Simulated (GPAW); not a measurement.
## A GW chain in GPAW: Li2HN (Imm2)

Wanted: ground state, empty states, screening and self-energy for Li2HN (Imm2).

Calculated with GPAW 26.7.0; LDA and many-body steps on it, plane waves.

Report form: the programs' logs are mostly left out.

**1. The structure**

Symmetry: Imm2, No. 44, orthorhombic system. Conventional cell: a = 3.546 Å, b = 5.415 Å, c = 3.455 Å, α = 90.00°, β = 90.00°, γ = 90.00°. Nearest to Li lie 1 H at 1.82 Å and 3 N at 2.11 to 2.14 Å. Nearest to H lie 1 N at 1.03 Å and 2 Li at 1.82 Å. Nearest to N lie 1 H at 1.03 Å and 6 Li at 2.11 to 2.14 Å. Farther neighbours and most contacts between anions are not listed.

The cell and positions are those that the Materials Project relaxed with its own functionals (PBE, PBE+U or r2SCAN), kept fixed.

**2. Ground state**

This step: GPAW 26.7.0; DFT, LDA, plane waves, PAW.

The ground-state density comes first.

run.py reads:

```python
import json
import numpy as np
from gpaw.mpi import world
from ase import Atoms
from gpaw import GPAW, PW, FermiDirac

atoms = Atoms(['Li', 'Li', 'H', 'N'],
    cell=[[-1.7731950000, 2.7073750000, 1.7275710000],
      [1.7731950000, -2.7073750000, 1.7275710000],
      [1.7731950000, 2.7073750000, -1.7275710000]],
    scaled_positions=[[0.8059130000, 0.5220380000, 0.2838750000],
      [0.2381630000, 0.5220380000, 0.7161250000],
      [0.2374890000, 0.2374890000, 0.0000000000],
      [0.9384350000, 0.9384350000, 0.0000000000]],
    pbc=(True, True, True))
calc = GPAW(mode=PW(600),
    xc='LDA',
    kpts={'size': (10, 10, 10), 'gamma': True},
    occupations=FermiDirac(0.001),
    nbands=-8,
    convergence={'density': 1e-6, 'bands': -3},
    maxiter=100,
    txt='gs.txt')
atoms.calc = calc
res = {'energy': atoms.get_potential_energy()}
kpts = calc.get_ibz_k_points()
res['kpts'] = kpts
res['eigenvalues'] = [calc.get_eigenvalues(kpt=k) for k in range(len(kpts))]
res['n_electrons'] = calc.get_number_of_electrons()
calc.write('gs.gpw')

if world.rank == 0:
    with open('result.json', 'w') as f:
        json.dump(res, f, default=lambda x: x.tolist())
```

On the command line:

```bash
> mpirun -n 4 gpaw python run.py
```

The job ended after 11 s (4 MPI ranks of Arm Neoverse V2, shared host; peak memory 0.67 GiB).

Numbers from this step:

```yaml
total_energy: -18.55 eV
gap: 2.641 eV
k_of_the_valence_top: 0, 0, 0
k_of_the_conduction_bottom: 0.5, 0.5, 0.5
least_direct_gap: 2.817 eV
```

The gap is indirect, with the least direct gap 0.18 eV higher.

**3. Bands along the symmetry lines**

Levels along a band path, at the cheap level, show where the edges lie and whether the meshes to come will hold them.

run.py reads:

```python
import json
import numpy as np
from gpaw.mpi import world
from gpaw import GPAW

path = [[0.000000, 0.000000, 0.000000],
    [0.062500, -0.062500, 0.062500],
    [0.125000, -0.125000, 0.125000],
    [0.187500, -0.187500, 0.187500],
    [0.250000, -0.250000, 0.250000],
    [0.312500, -0.312500, 0.312500],
    [0.375000, -0.375000, 0.375000],
    [0.437500, -0.437500, 0.437500],
    [0.500000, -0.500000, 0.500000],
    [0.482155, -0.482155, 0.517845],
    [0.464310, -0.464310, 0.535690],
    [0.446465, -0.446465, 0.553535],
    [0.428620, -0.428620, 0.571380],
    [0.410775, -0.410775, 0.589225],
    [0.392930, -0.392930, 0.607070],
    [0.375085, -0.375085, 0.624915],
    [0.357240, -0.357240, 0.642760],
    [-0.357240, 0.357240, 0.357240],
    [-0.312585, 0.312585, 0.312585],
    [-0.267930, 0.267930, 0.267930],
    [-0.223275, 0.223275, 0.223275],
    [-0.178620, 0.178620, 0.178620],
    [-0.133965, 0.133965, 0.133965],
    [-0.089310, 0.089310, 0.089310],
    [-0.044655, 0.044655, 0.044655],
    [0.000000, 0.000000, 0.000000],
    [0.043974, 0.043974, -0.043974],
    [0.087948, 0.087948, -0.087948],
    [0.131922, 0.131922, -0.131922],
    [0.175896, 0.175896, -0.175896],
    [0.219870, 0.219870, -0.219870],
    [0.263844, 0.263844, -0.263844],
    [0.307818, 0.307818, -0.307818],
    [0.351792, 0.351792, -0.351792],
    [0.648208, -0.351792, 0.351792],
    [0.629682, -0.370318, 0.370318],
    [0.611156, -0.388844, 0.388844],
    [0.592630, -0.407370, 0.407370],
    [0.574104, -0.425896, 0.425896],
    [0.555578, -0.444422, 0.444422],
    [0.537052, -0.462948, 0.462948],
    [0.518526, -0.481474, 0.481474],
    [0.500000, -0.500000, 0.500000],
    [0.000000, 0.000000, 0.000000],
    [0.000000, 0.062500, 0.000000],
    [0.000000, 0.125000, 0.000000],
    [0.000000, 0.187500, 0.000000],
    [0.000000, 0.250000, 0.000000],
    [0.000000, 0.312500, 0.000000],
    [0.000000, 0.375000, 0.000000],
    [0.000000, 0.437500, 0.000000],
    [0.000000, 0.500000, 0.000000],
    [0.031250, 0.468750, 0.031250],
    [0.062500, 0.437500, 0.062500],
    [0.093750, 0.406250, 0.093750],
    [0.125000, 0.375000, 0.125000],
    [0.156250, 0.343750, 0.156250],
    [0.187500, 0.312500, 0.187500],
    [0.218750, 0.281250, 0.218750],
    [0.250000, 0.250000, 0.250000],
    [0.281250, 0.218750, 0.218750],
    [0.312500, 0.187500, 0.187500],
    [0.343750, 0.156250, 0.156250],
    [0.375000, 0.125000, 0.125000],
    [0.406250, 0.093750, 0.093750],
    [0.437500, 0.062500, 0.062500],
    [0.468750, 0.031250, 0.031250],
    [0.500000, 0.000000, 0.000000],
    [0.437500, 0.000000, 0.000000],
    [0.375000, 0.000000, 0.000000],
    [0.312500, 0.000000, 0.000000],
    [0.250000, 0.000000, 0.000000],
    [0.187500, 0.000000, 0.000000],
    [0.125000, 0.000000, 0.000000],
    [0.062500, 0.000000, 0.000000],
    [0.000000, 0.000000, 0.000000],
    [0.000000, 0.000000, 0.062500],
    [0.000000, 0.000000, 0.125000],
    [0.000000, 0.000000, 0.187500],
    [0.000000, 0.000000, 0.250000],
    [0.000000, 0.000000, 0.312500],
    [0.000000, 0.000000, 0.375000],
    [0.000000, 0.000000, 0.437500],
    [0.000000, 0.000000, 0.500000],
    [0.031250, 0.031250, 0.468750],
    [0.062500, 0.062500, 0.437500],
    [0.093750, 0.093750, 0.406250],
    [0.125000, 0.125000, 0.375000],
    [0.156250, 0.156250, 0.343750],
    [0.187500, 0.187500, 0.312500],
    [0.218750, 0.218750, 0.281250],
    [0.250000, 0.250000, 0.250000]]
calc = GPAW('gs.gpw').fixed_density(kpts=path,
    symmetry='off',
    nbands=14,
    convergence={'bands': 10},
    txt='bands.txt')
res = {}
kpts = calc.get_ibz_k_points()
res['kpts'] = kpts
res['eigenvalues'] = [calc.get_eigenvalues(kpt=k) for k in range(len(kpts))]
res['n_electrons'] = calc.get_number_of_electrons()

if world.rank == 0:
    with open('result.json', 'w') as f:
        json.dump(res, f, default=lambda x: x.tolist())
```

On the command line:

```bash
> mpirun -n 4 gpaw python run.py
```

Elapsed: 5.6 s, on 4 MPI ranks; peak memory 0.67 GiB.

Numbers from this step:

- gap: 2.640 eV
- k of the valence top: 0.044, 0.044, -0.044
- k of the conduction bottom: 0.5, -0.5, 0.5
- least direct gap: 2.817 eV

The gap is 2.640 eV, −0.002 eV from the run before at this level.

The electronic bands at the labelled points (eV, zero at the top of the highest filled band; v1 is the highest filled band, c1 the lowest empty one):

| point | v4 | v3 | v2 | v1 | c1 | c2 | c3 | c4 |
| --- | --- | --- | --- | --- | --- | --- | --- | --- |
| Γ | -13.97 | -2.90 | -0.04 | 0.00 | 2.82 | 6.97 | 8.17 | 8.50 |
| halfway | -13.82 | -3.29 | -1.32 | -0.74 | 3.46 | 7.66 | 8.69 | 9.49 |
| X | -13.67 | -3.64 | -2.07 | -1.33 | 2.64 | 8.39 | 10.16 | 10.88 |
| halfway | -13.66 | -3.57 | -2.02 | -1.65 | 3.08 | 8.50 | 10.09 | 10.36 |
| F0 | -13.66 | -3.38 | -2.17 | -1.87 | 3.95 | 7.82 | 9.84 | 10.32 |
| jump to Σ0 | -13.66 | -3.38 | -2.17 | -1.87 | 3.95 | 7.82 | 9.84 | 10.32 |
| halfway | -13.81 | -2.94 | -1.79 | -0.93 | 4.29 | 6.68 | 8.42 | 10.60 |
| Γ | -13.97 | -2.90 | -0.04 | 0.00 | 2.82 | 6.97 | 8.17 | 8.50 |
| halfway | -13.61 | -4.98 | -0.66 | -0.10 | 4.55 | 7.71 | 8.51 | 9.70 |
| Λ0 | -13.48 | -5.08 | -1.73 | -0.89 | 4.71 | 8.33 | 9.18 | 10.34 |
| jump to G0 | -13.48 | -5.08 | -1.73 | -0.89 | 4.71 | 8.33 | 9.18 | 10.34 |
| halfway | -13.61 | -4.17 | -1.98 | -1.21 | 3.39 | 8.52 | 9.88 | 10.50 |
| X | -13.67 | -3.64 | -2.07 | -1.33 | 2.64 | 8.39 | 10.16 | 10.88 |
| jump to Γ | -13.97 | -2.90 | -0.04 | 0.00 | 2.82 | 6.97 | 8.17 | 8.50 |
| halfway | -13.69 | -4.17 | -0.95 | -0.74 | 4.03 | 7.94 | 8.05 | 9.81 |
| R | -13.38 | -5.06 | -1.46 | -1.37 | 2.86 | 8.46 | 9.66 | 11.18 |
| halfway | -13.38 | -5.06 | -1.71 | -1.31 | 3.61 | 7.80 | 9.81 | 10.48 |
| W | -13.37 | -5.06 | -1.89 | -1.30 | 4.77 | 6.57 | 10.05 | 10.14 |
| halfway | -13.40 | -5.37 | -1.38 | -0.88 | 5.44 | 6.26 | 9.63 | 10.15 |
| S | -13.44 | -5.62 | -0.95 | -0.33 | 6.04 | 6.48 | 8.51 | 8.94 |
| halfway | -13.73 | -4.40 | -0.57 | -0.18 | 4.38 | 7.35 | 8.35 | 8.96 |
| Γ | -13.97 | -2.90 | -0.04 | 0.00 | 2.82 | 6.97 | 8.17 | 8.50 |
| halfway | -13.85 | -2.99 | -1.63 | -0.41 | 3.90 | 7.29 | 8.28 | 8.99 |
| T | -13.72 | -3.04 | -2.81 | -0.72 | 4.86 | 7.47 | 7.59 | 8.80 |
| halfway | -13.55 | -4.16 | -2.48 | -0.88 | 5.66 | 6.19 | 8.36 | 10.15 |
| W | -13.37 | -5.06 | -1.89 | -1.30 | 4.77 | 6.57 | 10.05 | 10.14 |

**4. Empty states on the mesh, 4×4×4 mesh, 49 bands**

The sums over transitions need many empty states on a uniform mesh; this step solves for them.

run.py reads:

```python
import json
import numpy as np
from gpaw.mpi import world
from gpaw import GPAW

calc = GPAW('gs.gpw').fixed_density(kpts={'size': (4, 4, 4), 'gamma': True},
    nbands=57,
    convergence={'bands': 49},
    txt='nscf.txt')
calc.write('full.gpw', mode='all')
res = {}
kpts = calc.get_ibz_k_points()
res['kpts'] = kpts
res['eigenvalues'] = [calc.get_eigenvalues(kpt=k) for k in range(len(kpts))]
res['n_electrons'] = calc.get_number_of_electrons()

if world.rank == 0:
    with open('result.json', 'w') as f:
        json.dump(res, f, default=lambda x: x.tolist())
```

On the command line:

```bash
> mpirun -n 4 gpaw python run.py
```

The job ended after 8 s (4 MPI ranks; peak memory 0.66 GiB).

This step gave:

| Property | Result |
| --- | --- |
| gap | 2.641 eV |
| k of the valence top | 0, 0, 0 |
| k of the conduction bottom | 0.5, 0.5, 0.5 |
| least direct gap | 2.817 eV |
| k points computed | 18 |
| lowest point of the top converged band, above the valence top | 59.7111 eV |

On this mesh the gap is 2.641 eV.

**5. Screening and self-energy, 4×4×4 mesh, 39 bands, screening to 65 eV**

Now the one-shot GW correction: screening in the RPA, then the self-energy of the levels asked for.

This step: G0W0 on LDA, plane waves, PAW.

run.py reads:

```python
import json
import numpy as np
from gpaw.mpi import world
from gpaw.response.g0w0 import G0W0

gw = G0W0('full.gpw',
    filename='gw',
    kpts=[0, 17],
    bands=(2, 6),
    ecut=65,
    nbands=39,
    integrate_gamma='WS',
    ppa=True)
gw.calculate()
res = {mode: {k: v for k, v in r.items() if k != 'sigma_eskwn'}
       for mode, r in gw.all_results.items()}

if world.rank == 0:
    with open('result.json', 'w') as f:
        json.dump(res, f, default=lambda x: x.tolist())
```

On the command line:

```bash
> mpirun -n 4 gpaw python run.py
```

Wall time 9.9 s (4 MPI ranks); peak memory 0.85 GiB.

Numbers from this step:

| Property | Result |
| --- | --- |
| G0W0 gap on the points computed | 4.250 eV |
| least direct G0W0 gap on the computed points | 4.350 eV |
| Z at the valence top | 0.7796 |
| Z at the conduction bottom | 0.8302 |
| starting gap on the mesh | 2.641 eV |
| k of the valence top | 0, 0, 0 |
| k of the conduction bottom | 0.5, 0.5, 0.5 |

The gap on the mesh goes from 2.64 eV to 4.25 eV, a correction of +1.61 eV.

Limits: finite bands, cutoff and mesh; coarse k mesh. v1 is the top filled band, c1 the lowest empty one. Levels before and after the correction, in eV, zero at the valence-band top of each column:

|  | conduction bottom | valence top |
| --- | --- | --- |
| Kohn-Sham | 2.64 | 0.00 |
| G0W0 | 4.25 | 0.00 |

|  | level | energy (eV) |
| --- | --- | --- |
| Kohn-Sham | Γ v2 | -0.034 |
| Kohn-Sham | Γ v1 | 0.000 |
| Kohn-Sham | Γ c1 | 2.817 |
| Kohn-Sham | Γ c2 | 6.972 |
| Kohn-Sham | (0.5 0.5 0.5) v2 | -2.065 |
| Kohn-Sham | (0.5 0.5 0.5) v1 | -1.329 |
| Kohn-Sham | (0.5 0.5 0.5) c1 | 2.641 |
| Kohn-Sham | (0.5 0.5 0.5) c2 | 8.396 |
| G0W0 | Γ v2 | -0.010 |
| G0W0 | Γ v1 | 0.000 |
| G0W0 | Γ c1 | 4.350 |
| G0W0 | Γ c2 | 8.971 |
| G0W0 | (0.5 0.5 0.5) v2 | -2.599 |
| G0W0 | (0.5 0.5 0.5) v1 | -1.561 |
| G0W0 | (0.5 0.5 0.5) c1 | 4.250 |
| G0W0 | (0.5 0.5 0.5) c2 | 10.338 |

**6. Where the time went**

Times are wall times on 4 MPI ranks of Arm Neoverse V2, shared host, good to a factor of about two.

| step | time | share | memory (GiB) |
| --- | --- | --- | --- |
| ground state | 11 s | 32 % | 0.67 |
| bands along the symmetry lines | 5.6 s | 16 % | 0.67 |
| empty states on the mesh | 8 s | 23 % | 0.66 |
| screening and self-energy | 9.9 s | 28 % | 0.85 |

**7. What came out**

```yaml
lda_gap: 2.64 eV, indirect
g0w0_gap_on_the_mesh: 4.25 eV
gw_settings: 4×4×4 mesh, 39 bands, screening to 65 eV, Godby-Needs plasmon pole
known_limits: not at the basis limit; coarse k mesh
```

G0W0 moves the gap on the mesh from 2.64 eV to 4.25 eV (+1.61 eV), with Z of 0.78 and 0.83 at the edges. Only 2 of the mesh's irreducible points were corrected, so a valley elsewhere could overtake. Bands and cutoff are finite, so the gap is not at the basis limit. The miss can reach some tenths of an eV and take either sign; the mesh is an error of its own. These stock PAW sets were not made for GW. In the G0W0 run levels were corrected at 2 k points alone, so a gap called «on the mesh» is the least over those, and an edge elsewhere would be missed. The 4×4×4 mesh is coarse for this cell, which bears on the long-range parts of exchange and screening.

[Paths, hosts, dates, memory and timing lines, banners, echoed tables and standing remarks are left out of the program output.]

[Logs are printed without paths, hosts, clocks, repeated set-up lines and the standing remarks that a program may print on its own settings, such as how far it seeks lower states.]

[Runs of the session that timed out or met a known fault of the program may be left out.]

[Hosts, paths, dates, database ids (printed as entryN), source tags and the programs' standing remarks are cut or masked in the printed files.]
